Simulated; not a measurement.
# K_i (8-fold void) in KBr (Fm-3m), charge −1

One charge state (−1) of a self-interstitial in KBr (Fm-3m), run in a cell of 54 host atoms with 1 K put in.

Calculated with an electronic-structure code; plane-wave PAW DFT, PBEsol; relaxation and single points of a defect supercell at fixed charge in a uniform background.

### 1. Set-up

The cell holds 55 atoms: 28 K and 27 Br. Its edges and angles: a = 13.895 Å, b = 13.895 Å, c = 13.895 Å, α = 60.0°, β = 60.0°, γ = 60.0°. It derives from KBr (space group Fm-3m). Nearest the centre at fractional (0.083, 0.750, 0.750): K55 at 0.00 Å, Br54 at 2.84 Å, K17 at 2.84 Å, K13 at 2.84 Å, Br12 at 2.84 Å, K5 at 2.84 Å, Br16 at 2.84 Å, K35 at 2.84 Å. The cell carries charge −1.

Known beforehand: the electronic dielectric constant, 2.62, and the static one, 5.31, from a response run on this crystal (DFPT, PBEsol) at that run's own cell.

The cell's shortest repeat is 13.9 Å.

### 2. Relaxation, PBEsol

Each atom starts 0.05 Å or so off its site in a random direction: a symmetric start keeps its symmetry, and would miss off-centre moves and Jahn–Teller distortions. Forces are taken at one point at (¼, ¼, ¼). The cell holds 1 electron more than the neutral one, with a uniform background that keeps it neutral on the whole.

Input file qm1.relax/input.yaml:

```yaml
crystal:
  lattice:
    - [0.0, 9.82489774, 9.82489774]
    - [9.82489774, 0.0, 9.82489774]
    - [9.82489774, 9.82489774, 0.0]
  atoms:
    - { symbol: K, position: [0.0, 0.0, 0.0] }
    - { symbol: Br, position: [0.16666667, 0.16666667, 0.16666667] }
    - { symbol: K, position: [0.0, 0.0, 0.33333333] }
    - { symbol: Br, position: [0.16666667, 0.16666667, 0.5] }
    - { symbol: K, position: [0.0, 0.0, 0.66666667] }
    - { symbol: Br, position: [0.16666667, 0.16666667, 0.83333333] }
    - { symbol: K, position: [0.0, 0.33333333, 0.0] }
    - { symbol: Br, position: [0.16666667, 0.5, 0.16666667] }
    - { symbol: K, position: [0.0, 0.33333333, 0.33333333] }
    - { symbol: Br, position: [0.16666667, 0.5, 0.5] }
    - { symbol: K, position: [0.0, 0.33333333, 0.66666667] }
    - { symbol: Br, position: [0.16666667, 0.5, 0.83333333] }
    - { symbol: K, position: [0.0, 0.66666667, 0.0] }
    - { symbol: Br, position: [0.16666667, 0.83333333, 0.16666667] }
    - { symbol: K, position: [0.0, 0.66666667, 0.33333333] }
    - { symbol: Br, position: [0.16666667, 0.83333333, 0.5] }
    - { symbol: K, position: [0.0, 0.66666667, 0.66666667] }
    - { symbol: Br, position: [0.16666667, 0.83333333, 0.83333333] }
    - { symbol: K, position: [0.33333333, 0.0, 0.0] }
    - { symbol: Br, position: [0.5, 0.16666667, 0.16666667] }
    - { symbol: K, position: [0.33333333, 0.0, 0.33333333] }
    - { symbol: Br, position: [0.5, 0.16666667, 0.5] }
    - { symbol: K, position: [0.33333333, 0.0, 0.66666667] }
    - { symbol: Br, position: [0.5, 0.16666667, 0.83333333] }
    - { symbol: K, position: [0.33333333, 0.33333333, 0.0] }
    - { symbol: Br, position: [0.5, 0.5, 0.16666667] }
    - { symbol: K, position: [0.33333333, 0.33333333, 0.33333333] }
    - { symbol: Br, position: [0.5, 0.5, 0.5] }
    - { symbol: K, position: [0.33333333, 0.33333333, 0.66666667] }
    - { symbol: Br, position: [0.5, 0.5, 0.83333333] }
    - { symbol: K, position: [0.33333333, 0.66666667, 0.0] }
    - { symbol: Br, position: [0.5, 0.83333333, 0.16666667] }
    - { symbol: K, position: [0.33333333, 0.66666667, 0.33333333] }
    - { symbol: Br, position: [0.5, 0.83333333, 0.5] }
    - { symbol: K, position: [0.33333333, 0.66666667, 0.66666667] }
    - { symbol: Br, position: [0.5, 0.83333333, 0.83333333] }
    - { symbol: K, position: [0.66666667, 0.0, 0.0] }
    - { symbol: Br, position: [0.83333333, 0.16666667, 0.16666667] }
    - { symbol: K, position: [0.66666667, 0.0, 0.33333333] }
    - { symbol: Br, position: [0.83333333, 0.16666667, 0.5] }
    - { symbol: K, position: [0.66666667, 0.0, 0.66666667] }
    - { symbol: Br, position: [0.83333333, 0.16666667, 0.83333333] }
    - { symbol: K, position: [0.66666667, 0.33333333, 0.0] }
    - { symbol: Br, position: [0.83333333, 0.5, 0.16666667] }
    - { symbol: K, position: [0.66666667, 0.33333333, 0.33333333] }
    - { symbol: Br, position: [0.83333333, 0.5, 0.5] }
    - { symbol: K, position: [0.66666667, 0.33333333, 0.66666667] }
    - { symbol: Br, position: [0.83333333, 0.5, 0.83333333] }
    - { symbol: K, position: [0.66666667, 0.66666667, 0.0] }
    - { symbol: Br, position: [0.83333333, 0.83333333, 0.16666667] }
    - { symbol: K, position: [0.66666667, 0.66666667, 0.33333333] }
    - { symbol: Br, position: [0.83333333, 0.83333333, 0.5] }
    - { symbol: K, position: [0.66666667, 0.66666667, 0.66666667] }
    - { symbol: Br, position: [0.83333333, 0.83333333, 0.83333333] }
    - { symbol: K, position: [0.083333, 0.75, 0.75] }
  host:
    repeats: [3, 3, 3]
    atoms:
      - { symbol: K, position: [0.0, 0.0, 0.0] }
      - { symbol: Br, position: [0.5, 0.5, 0.5] }
total_charge: -1
basis:
  ecutwfc: 420
  xc_grid: 2
hamiltonian:
  xc: pbesol
  pseudopotentials: { kind: paw, paw: { folder: soft_1 }, xc_functional: pbe }
kpoints:
  mp_grid: { grid: [1, 1, 1], shift: [0.25, 0.25, 0.25] }
scf:
  occupations: { method: fixed }
  max_iter: 80
output:
  forces: true
  charged_corrections:
    epsilon: 2.62
    static_epsilon: 5.31
    defect_position: [0.083333, 0.75, 0.75]
relax:
  f_tol: 0.02
  max_steps: 80
  random_displacement: { amplitude: 0.05, seed: 921 }
checkpoint:
  write: "../qm1.relax.run"
  compress: false
  write_wavefunctions: true
  write_every: 100000
```

The run is started by

```bash
dft run input.yaml --threads 8 --pin off --max-ram 15073MiB --backend cpu --events-out ev --progress --plain --runs-dir out
```

Numbers of over 12 decimals in the logs are rounded to 6 here.

Output:

```text
[... repeated set-up lines and file paths are left out, and long positions are rounded to six places ...]
Engine: dft, x86_64-unknown-linux-gnu
Pseudopotentials: kind: paw
Pseudopotential: K, paw, valence charge 9, recommended cutoff 420 eV (normal), soft_1/K.paw
Pseudopotential: Br, paw, valence charge 7, recommended cutoff 420 eV (normal), soft_1/Br.paw
Functional definition: PBEsol
  exchange = pbesol_x
  correlation = pbesol_c
Crystal: 55 atoms, lattice volume = 1896.768 Å³
Basis set: ecut = 420 eV, 37117 PW (Γ), exchange–correlation on 192×192×192 points (8 copies of the dense FFT grid, shifted against one another)
Bands: 276, of which v1, the nominal top of the filled ones, is band 221 counted from 1 (220 counted from 0)
Symmetry: 1 space group operations
k-points: 1
Non-local potential: K, projectors of the file, l = 0: 3, l = 1: 2, l = 2: 2
Non-local potential: Br, projectors of the file, l = 0: 2, l = 1: 2, l = 2: 2
PAW form: soft (Blöchl's): semilocal exchange-correlation on the pseudo side does not see the compensation charge
PAW frozen core: K, regenerated for the run's functional, and the local potential with it (the file was generated under x = pbe(κ = 0.804, μ = 0.219515), c = pbe(β = 0.066725))
PAW frozen core: Br, regenerated for the run's functional, and the local potential with it (the file was generated under x = pbe(κ = 0.804, μ = 0.219515), c = pbe(β = 0.066725))
PAW one-centre angular grid: K, 110 points (default); XC on 64 Gauss nodes
PAW one-centre angular grid: Br, 110 points (default); XC on 64 Gauss nodes
Initial density: superposition of atomic densities (chi_scale 0.1, normalization cell, long waves kept (reshape's long-wave potential 0.21 eV rms))
Initial wavefunctions: pseudopotential atomic-orbital guess
Functional: x = pbesol(κ = 0.804, μ = 0.123457), c = pbesol(β = 0.046)
SCF iter   1: F=—  HF=-116439.386905 eV  |F-HF|=—  |Δ(HF+E_count)|=         —  Δρ=3.79e-2  dr2=6.50e1  ethr=3.10e-3  ⟨swp⟩=7.0  Hψ=823  notcnv=0  defer=53
preconditioner: auto → Resta (q_TF=auto, 2.140 Å⁻¹)  ε∞=3.8  [insulator: Δε(μ)=0.014 eV  Ē_g=6.513 eV  n_scr=330 (ndim 8)  ℏωp=10.9 eV  f_vac=0.000  ε∞_Penn≈3.8]
SCF iter   2: F=—  HF=-116422.037320 eV  |F-HF|=—  |Δ(HF+E_count)|=    1.73e1  Δρ=1.25e-2  dr2=6.63e0  ethr=3.10e-3  ⟨swp⟩=7.0  Hψ=838  notcnv=0  defer=52
SCF iter   3: F=—  HF=-116419.424740 eV  |F-HF|=—  |Δ(HF+E_count)|=    2.61e0  Δρ=5.41e-3  dr2=1.01e0  ethr=1.50e-3  ⟨swp⟩=4.0  Hψ=452  notcnv=0  defer=52
SCF iter   4: F=—  HF=-116419.140916 eV  |F-HF|=—  |Δ(HF+E_count)|=   2.84e-1  Δρ=1.89e-3  dr2=1.12e-1  ethr=2.29e-4  ⟨swp⟩=4.0  Hψ=452  notcnv=0  defer=53
SCF iter   5: F=—  HF=-116419.165880 eV  |F-HF|=—  |Δ(HF+E_count)|=   2.50e-2  Δρ=3.84e-4  dr2=4.16e-3  ethr=2.53e-5  ⟨swp⟩=6.0  Hψ=450  notcnv=0  defer=53
SCF iter   6: F=—  HF=-116419.170886 eV  |F-HF|=—  |Δ(HF+E_count)|=   5.01e-3  Δρ=1.03e-4  dr2=2.40e-4  ethr=9.42e-7  ⟨swp⟩=3.0  Hψ=442  notcnv=0  defer=53
SCF iter   7: F=—  HF=-116419.171261 eV  |F-HF|=—  |Δ(HF+E_count)|=   3.75e-4  Δρ=2.95e-5  dr2=1.83e-5  ethr=5.43e-8  ⟨swp⟩=2.0  Hψ=447  notcnv=0  defer=53
SCF iter   8: F=-116419.171291 eV  HF=-116419.171290 eV  |F-HF|=6.87e-7  |Δ(HF+E_count)|=   2.95e-5  Δρ=7.28e-6  dr2=1.17e-6  ethr=2.26e-9  ⟨swp⟩=6.0  Hψ=917  notcnv=0
SCF 1 converged in 8 iterations: F = -116419.171291 eV  dr2 = 1.17e-6
  greatest PAW one-centre occupation: 0.987 electrons in one spin orbital (limit 2), on the K atom at site 54 (counted from 0), in its partial waves of l = 0
relax step   1: F+E_penalty+E_count = -116419.17129113 eV  Δ(F+E_penalty+E_count) = +0.000e0 eV  max|allowed force component| = 8.125e-1 eV/Å  Δτ_max = 0.0000 Å  (8 SCF iters, dr2 threshold 1.00e-5 eV, accepted)
[... the SCF cycles and remarks between the steps are left out from here to the last step ...]
relax step   2: F+E_penalty+E_count = -116419.99643632 eV  Δ(F+E_penalty+E_count) = -8.251e-1 eV  max|allowed force component| = 3.740e-1 eV/Å  Δτ_max = 0.1968 Å  (5 SCF iters, dr2 threshold 4.13e-5 eV, accepted)
relax step   3: F+E_penalty+E_count = -116420.31368133 eV  Δ(F+E_penalty+E_count) = -3.172e-1 eV  max|allowed force component| = 9.222e-2 eV/Å  Δτ_max = 0.1948 Å  (5 SCF iters, dr2 threshold 8.74e-6 eV, accepted)
relax step   4: F+E_penalty+E_count = -116420.35267719 eV  Δ(F+E_penalty+E_count) = -3.900e-2 eV  max|allowed force component| = 1.484e-2 eV/Å  Δτ_max = 0.0869 Å  (6 SCF iters, dr2 threshold 5.32e-7 eV, accepted)
iter 1 solved again at ethr=2.86e-11 eV; its pass at ethr=3.10e-3 eV (dr2=1.26e-7 eV) is discarded
SCF iter   1: F=—  HF=-116420.352691 eV  |F-HF|=—  |Δ(HF+E_count)|=         —  Δρ=1.90e-6  dr2=1.27e-7  ethr=2.86e-11  ⟨swp⟩=1.0  Hψ=673  notcnv=0  defer=51
SCF iter   2: F=-116420.352677 eV  HF=-116420.352677 eV  |F-HF|=2.18e-8  |Δ(HF+E_count)|=   1.36e-5  Δρ=9.90e-7  dr2=3.93e-8  ethr=2.26e-11  ⟨swp⟩=2.0  Hψ=730  notcnv=0
SCF 5 converged in 2 iterations: F = -116420.352677 eV  dr2 = 3.93e-8
relax step   5: F+E_penalty+E_count = -116420.35267723 eV  Δ(F+E_penalty+E_count) = -3.907e-8 eV  max|allowed force component| = 1.486e-2 eV/Å  Δτ_max = 0.0000 Å  (2 SCF iters, accepted)
NSCF: frozen V_eff on 1 k-points
the band table was solved once a step of the walk had ended and its energy, with any forces and stress, was formed, with the checks that follow a solve (1370 applications of the Hamiltonian). They found nothing against the state; [...]
SCF converged after 2 iterations
Free energy (F): -116420.352677 eV
Harris-Foulkes:  -116420.352677 eV  (|F-HF|=2.18e-8)
Internal energy: -116420.352677 eV  (E = F + TS)
E sigma→0 (E₀):  -116420.352677 eV
Fermi energy:    5.681998 eV
--- Per-component energies (eV) ---
  E_band       = -3599.279711
  E_kinetic    = 10717.326198
  E_local      = -22357.585045  (includes V_loc(G=0)·N_el)
  E_nonlocal   = 1787.951790
  E_hartree    = 7406.021624
  E_xc         = -9034.252502
  E_vxc        = -7575.790063  (∫ρ·V_xc dr)
  E_paw        = -82600.110219  (= ΣΔE_a)
  E_vpaw       = -983.227268  (= ΣTr[D̂ρ^β])
  E_aug_tail   = -0.000153  (compensation charges beyond the density's cutoff)
  E_ewald      = -22345.216474
  E_core_change = 5.512102  (= ΣΔE_core)
  E_smearing   = -0.000000  (= −TS)
  E_closure    = 0.000000  (closes the sum)
  E_deformation_potential = -9.814067  (in the stress; not in F)
  Σ components = -116420.352677   (vs F -116420.352677, Δ=0.00e0)
--- Forces (eV/Å), atoms counted from 1 ---
  atom   1  K      0.00155489     0.00038185     0.00028842
  atom   2  Br    -0.00001489     0.00008014    -0.00111296
  [... 2 atoms left out ...]
  atom   5  K      0.01380480    -0.01324050     0.01135587
  [... 6 atoms left out ...]
  atom  12  Br     0.00956781    -0.00913969     0.01119513
  atom  13  K      0.01167211     0.01372096    -0.00943174
  [... 2 atoms left out ...]
  atom  16  Br     0.00582068     0.00786537    -0.01021395
  atom  17  K     -0.00801972    -0.01058782    -0.01074986
  atom  18  Br    -0.00766863    -0.00668425    -0.01206953
  [... 16 atoms left out ...]
  atom  35  K     -0.01485876     0.01175561     0.00962765
  [... 5 atoms left out ...]
  atom  41  K      0.00132198    -0.00154061    -0.00048454
  [... 12 atoms left out ...]
  atom  54  Br    -0.01160342     0.00499225     0.00896845
  atom  55  K      0.00169469     0.00273055     0.00252555
  max |Σ_I F_I| component: 8.63e-6 eV/Å
--- Charged-cell corrections in eV (Makov–Payne, q = -1.000 e, ε = 5.310) ---
  F (periodic)     = -116420.352677  (uncorrected; the corrections below are reported, never added to it)
  E_corr1          = +0.316370  (monopole, q²α_M/2εL)
  F Makov-Payne    = -116420.036307  (F + E_corr1; no measured alignment; for a localised charge, not one spread in a band: unchecked)
  no potential alignment in this run, which stands beside a crystal: run the host's input off dft write-host-input, and read the two finished runs by dft place-levels (neither reads a slab, a wire or a sheet, whose cell leaves a vacuum)
--- Band table (eV) ---
  k-point 0: bands = ["-27.0587", "-26.7076", "-26.6992", "-26.6959", [... 268 left out ...] "9.0458", "9.0498", "9.1416", "9.2493"]
--- Relaxed structure (5 steps of the walk, 5 accepted, 0 SCFs on fresh bases) ---
  F+E_penalty+E_count = -116420.35267723 eV   max|allowed force component| = 1.486e-2 eV/Å
  atoms:
    - { symbol: K, position: [-0.001497, 0.002325, 0.002336] }
    - { symbol: Br, position: [0.166445, 0.166899, 0.166571] }
    [... 2 atoms left out ...]
    - { symbol: K, position: [-0.012572, 0.039178, 0.653083] }
    [... 6 atoms left out ...]
    - { symbol: Br, position: [0.170297, 0.487375, 0.837223] }
    - { symbol: K, position: [-0.014084, 0.653186, 0.039741] }
    [... 2 atoms left out ...]
    - { symbol: Br, position: [0.170658, 0.837451, 0.488025] }
    - { symbol: K, position: [-0.012833, 0.652922, 0.652998] }
    - { symbol: Br, position: [0.171048, 0.837744, 0.836026] }
    [... 16 atoms left out ...]
    - { symbol: K, position: [0.372988, 0.654126, 0.653109] }
    [... 5 atoms left out ...]
    - { symbol: K, position: [0.663270, 0.002369, 0.664977] }
    [... 12 atoms left out ...]
    - { symbol: Br, position: [0.821246, 0.836796, 0.837898] }
    - { symbol: K, position: [0.083260, 0.749345, 0.750158] }
```

It took 72 s on 8 threads of Intel Xeon Platinum 8259CL at 2.50GHz (Skylake/Cascade Lake), shared host; peak memory 3.1 GiB; 8 min of CPU time.

Relaxation path:

| step | energy less that of the first step (eV) | largest force component (eV/Å) |
| --- | --- | --- |
| 1 | 0.0000 | 0.8125 |
| 2 | -0.8251 | 0.3740 |
| 3 | -1.1424 | 0.0922 |
| 4 | -1.1814 | 0.0148 |
| 5 | -1.1814 | 0.0149 |

The atoms that moved most (Å, from the sites as typed, ahead of the random displacement, the mean shift of all atoms taken out):

| atom | dx | dy | dz | length |
| --- | --- | --- | --- | --- |
| K13 | 0.262 | 0.254 | -0.270 | 0.454 |
| K17 | -0.265 | -0.258 | -0.260 | 0.452 |
| K35 | -0.252 | 0.259 | 0.268 | 0.450 |
| K5 | 0.255 | -0.255 | 0.263 | 0.446 |
| Br12 | -0.082 | 0.076 | -0.087 | 0.142 |
| Br54 | 0.083 | -0.072 | -0.084 | 0.138 |
| Br18 | 0.074 | 0.072 | 0.088 | 0.135 |
| Br16 | -0.073 | -0.076 | 0.081 | 0.133 |

The largest force component ends at 0.0149 eV/Å, within the tolerance of 0.02 eV/Å. The energy fell by 1.18 eV, counted from the randomly displaced start.

Neighbours of K55 at the end:

| atom | distance (Å) |
| --- | --- |
| Br12 | 2.972 |
| Br54 | 2.973 |
| Br18 | 2.973 |
| Br16 | 2.974 |
| K13 | 3.285 |
| K17 | 3.286 |
| K35 | 3.287 |
| K5 | 3.288 |

(Part 1 of 2 ends here.)

[Logs are printed without paths, hosts, clocks, repeated set-up lines and the standing remarks that a program may print on its own settings, such as how far it seeks lower states.]

[Hosts, paths, dates, database ids (printed as entryN), source tags and the programs' standing remarks are cut or masked in the printed files.]

[A defect's name tells the site on which it was built; relaxed atoms can leave that site.]

[For some hosts the program warned that the k-mesh of the response run may be too coarse for force constants and the static dielectric constant; such warnings are not shown here.]
